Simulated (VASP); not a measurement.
# Silicon: the part of the PBE0 gap opening lost to screened exchange in HSE06

## Problem

In a semiconductor such as silicon, the surrounding electrons strongly weaken the interaction between distant charges. A global hybrid such as PBE0 ignores this and keeps a fixed share of exact exchange at all distances. HSE06 keeps the same share only at short range. Anyone choosing between them for a silicon device model needs to know how much of the gap depends on the long-range part.

The crystal has the diamond structure, with two atoms in the primitive cell and an indirect gap: the valence top lies at the zone centre, the conduction bottom near the zone boundary.

| quantity | symbol | value | unit | origin |
| --- | --- | --- | --- | --- |
| k-point mesh of the calculation | $\mathbf{k}$ | 5×5×5 | – | setting of the run |
| k-point mesh of the PBE run | $\mathbf{k}_0$ | 8×8×8 | – | setting of the run |
| band edges (indirect gap): valence top, conduction bottom (fractional k) | $\mathbf{k}_v, \mathbf{k}_c$ | (0, 0, 0), (0.444, 0, 0.444) | – | computed [1] |
| PBE gap | $E_g(0)$ | 0.5850 | eV | computed [1] |
| share of exact exchange in the global hybrid | $\alpha_g$ | 0.25 | – | setting of the run |
| gap of that global hybrid | $E_g(\alpha_g)$ | 1.842 | eV | computed [2] |
| share of short-range exact exchange in HSE | $\alpha$ | 0.25 | – | setting of the run |
| range parameter of HSE06 | $\omega_6$ | 0.2 | 1/Å | setting of the run |
| computed HSE06 gap, used from here on to size the hole | $E_g^{HSE06}$ | 1.180 | eV | computed [3] |
| cubic lattice constant of the cell used | $a$ | 5.431 | Å | from the cell |
| measured lattice constant (bulk cubic lattice constant, experimental value used as calculation input) | $a_{exp}$ | 5.4306 | Å | measured [4] |

[1] Computed: VASP 6.6.1, plane waves and PAW, Kohn-Sham DFT, PBE.

[2] Computed: VASP 6.6.1, plane waves and PAW, Kohn-Sham DFT, PBE0.

[3] Computed: VASP 6.6.1, plane waves and PAW, Kohn-Sham DFT, HSE06.

[4] Measured: "Electronic coupling between Bi nanolines and the Si(001) substrate: An experimental and theoretical study" (2017, arXiv:1710.09592); bulk silicon, quoted value; Literature experimental value quoted as DFT input; no source or measurement temperature given.

Constants: $e^2/4\pi\varepsilon_0$ = 14.4 eV Å; $a_B$ = 0.52918 Å.

1. Find the largest amount by which screening can reduce the global hybrid's gap, if the long-range interaction is treated as a constant.
2. Estimate the HSE06 gap from this largest loss.
3. Use the computed HSE06 gap to find what share of the largest loss occurs, and what range of the exchange hole this implies.

## Solution

### Exact exchange and the gap

In generalised Kohn–Sham theory the orbitals obey

$$\left[\hat T+v_{ext}+v_H+v_c+(1-\alpha)v_x^{sl}+\alpha\hat K\right]\varphi=\varepsilon\varphi ,$$

where $v_x^{sl}$ is the semilocal exchange potential and $\hat K$ the exact-exchange operator. If the orbitals change little with $\alpha$, the gap is linear in it. The PBE and PBE0 gaps give the slope

$$\frac{dE_g}{d\alpha}=\frac{E_g(\alpha_g)-E_g(0)}{\alpha_g}=\frac{1.842-0.5850}{0.25}\ \text{eV}=5.028\ \text{eV}.$$

At the share used in HSE06 the global hybrid's gap is then

$$E_g^{glob}=0.5850\ \text{eV}+0.25\times5.028\ \text{eV}=1.842\ \text{eV}.$$

Both hybrids have the same share, so this step returns the PBE0 gap and does not rely on the linearity. The opening relative to PBE is $1.842-0.5850=1.257$ eV.

### The long-range part as a constant

HSE splits the interaction,

$$\frac1r=\frac{\operatorname{erfc}(\omega r)}{r}+\frac{\operatorname{erf}(\omega r)}{r},$$

and keeps exact exchange for the first term only. For $\omega r\ll1$ the second term tends to the constant $c=2\omega/\sqrt\pi$. Its exchange operator is then

$$K^{LR}(\mathbf r,\mathbf r')=-\frac{e^2}{4\pi\varepsilon_0}\,c\,\rho(\mathbf r,\mathbf r').$$

The one-spin density matrix $\rho$ projects onto the filled orbitals. Every filled level therefore falls by $ce^2/4\pi\varepsilon_0$, while empty levels stay where they are.

This is also a ceiling for the full long-range term. With fixed orbitals, the lowering of any level $\varphi$ is

$$\frac{e^2}{4\pi\varepsilon_0}\int\!\frac{d^3g}{(2\pi)^3}\,\frac{4\pi}{g^2}\,e^{-g^2/4\omega^2}\,\left\|\rho\,e^{-i\mathbf g\cdot\mathbf r}\varphi\right\|^2 .$$

The squared norm lies between 0 and 1, and the remaining integral equals $c$. No level can fall by more than $ce^2/4\pi\varepsilon_0$ and none can rise, so the gap cannot open by more than that amount.

HSE puts semilocal exchange in place of the part removed. For a constant interaction, a normalised exchange hole has the energy $-\tfrac12ce^2/4\pi\varepsilon_0$ per electron at any density. The corresponding potential shifts filled and empty levels alike, and its effect on the gap is neglected.

### The largest loss

$$L_6^{\max}=\alpha\,\frac{e^2}{4\pi\varepsilon_0}\,\frac{2\omega_6}{\sqrt\pi}
=\frac{0.25\times14.4\ \text{eV Å}\times2\times0.2\ \text{Å}^{-1}}{\sqrt\pi}=0.8124\ \text{eV}.$$

This is about 65 % of the opening. The estimated HSE06 gap is

$$E_g^{06}=1.842\ \text{eV}-0.8124\ \text{eV}=1.030\ \text{eV}.$$

### The range of the exchange hole

The computed HSE06 gap now serves as an input. The actual loss is $1.842-1.180=0.662$ eV, about 53 % of the opening. As a share of the largest loss it is

$$q=\frac{1.842-1.180}{0.8124}=0.815 .$$

For a hole of Gaussian width $\sigma$ along each axis, the mean of $\operatorname{erf}(\omega r)/r$ is $c/\sqrt{1+2\omega^2\sigma^2}$. Setting the reduction factor equal to $q$ gives

$$\sigma=\frac1{\omega_6}\sqrt{\frac12\left(\frac1{q^2}-1\right)}
=\frac{1}{0.2\ \text{Å}^{-1}}\sqrt{\frac12\left(\frac1{0.815^2}-1\right)}=2.5\ \text{Å}.$$

This is of the order of the bond length, $\sqrt3a/4$ or about 2.4 Å, a reasonable scale for valence states shared between neighbouring atoms. It is an effective range for both band edges. The long-range term also lowers the conduction edge a little, which reduces the loss further; within this model the hole at the valence top is therefore narrower than $\sigma$.

The width is sensitive to the PBE0 gap, because a relative change in $q$ produces an opposite change in $\sigma$ about three times as large. Unscreened exchange converges slowly with the $\mathbf k$ mesh, and the treatment of the Coulomb singularity matters on a $5\times5\times5$ mesh. An error of roughly 0.05 eV in the PBE0 gap would move $\sigma$ by nearly a quarter.

### How far the estimate holds

| quantity | this estimate | held against | unit | estimate less reference |
| --- | --- | --- | --- | --- |
| HSE06 gap with the largest loss, against the HSE06 calculation | 1.030 | 1.180 (a) | eV | −0.150 (−12.7 %) |
| HSE06 gap with the largest loss, against measurement (band gap, quoted experimental value) | 1.030 | 1.1 (b) | eV | −0.070 (−6.4 %) |

(a) Full calculation, as in [3].

(b) Measured: "Insulator-to-Metal Transition in Selenium-Hyperdoped Silicon: Observation and Origin" (2011, arXiv:1111.5263); pure silicon, literature reference value; rounded literature value quoted without reference in the paper's DFT methods part; temperature not stated.

Against the HSE06 calculation the estimate is 0.150 eV too low, the direction expected when a ceiling is used for the loss. The main cause argued here is the finite range of the exchange: $\omega_6\sigma$ is about 0.5, so the long-range interaction is not quite constant across the hole. Since $\sigma$ was fitted to this same difference, it describes the miss and does not independently confirm its cause.

The measured gap is a rounded literature value with no stated temperature. The estimate lies 0.070 eV below it and the HSE06 result about 0.08 eV above it, so the bare numbers do not favour either. Zero-point motion, absent from both calculations, lowers the measured gap slightly. A fixed-lattice reference would therefore lie higher, farther from the estimate and nearer to HSE06.

The constant approximation worsens as $\omega$ grows. Its loss rises in proportion to $\omega$ and would consume the whole opening at about one and a half times the HSE06 parameter. The Gaussian form levels off instead. For silicon at the HSE06 setting, the simple model gives a useful ceiling of about two thirds of the opening; the computed loss is slightly more than half.

### The next calculation

The next step is to evaluate the full $\operatorname{erf}(\omega r)/r$ exchange at both band edges with the PBE0 orbitals, on a denser $\mathbf k$ mesh. At a given PBE0 gap, replacing the constant by the full interaction can only reduce the estimated loss and raise the estimated HSE06 gap above 1.030 eV. If the denser mesh lowers the PBE0 gap, the estimate falls with it by the same amount; if it raises that gap, the estimate rises.

Measured cost of this study's runs, whether or not they are used above (VASP, Si, 2 atoms, cutoff 350 eV), all on 8 MPI ranks of AMD EPYC 7R43 (Zen 3), shared host:

| run | level | k-mesh | wall time |
| --- | --- | --- | --- |
| relaxation of atoms | LDA | 8×8×8 | 2 s |
| SCF and bands | PBE | 8×8×8 | 6 s |
| SCF and bands | HSE06 | 5×5×5 | 95 s |
| SCF and bands | PBE0 | 5×5×5 | 76 s |

[Starting structures of one or more of these runs were taken from the Crystallography Open Database.]
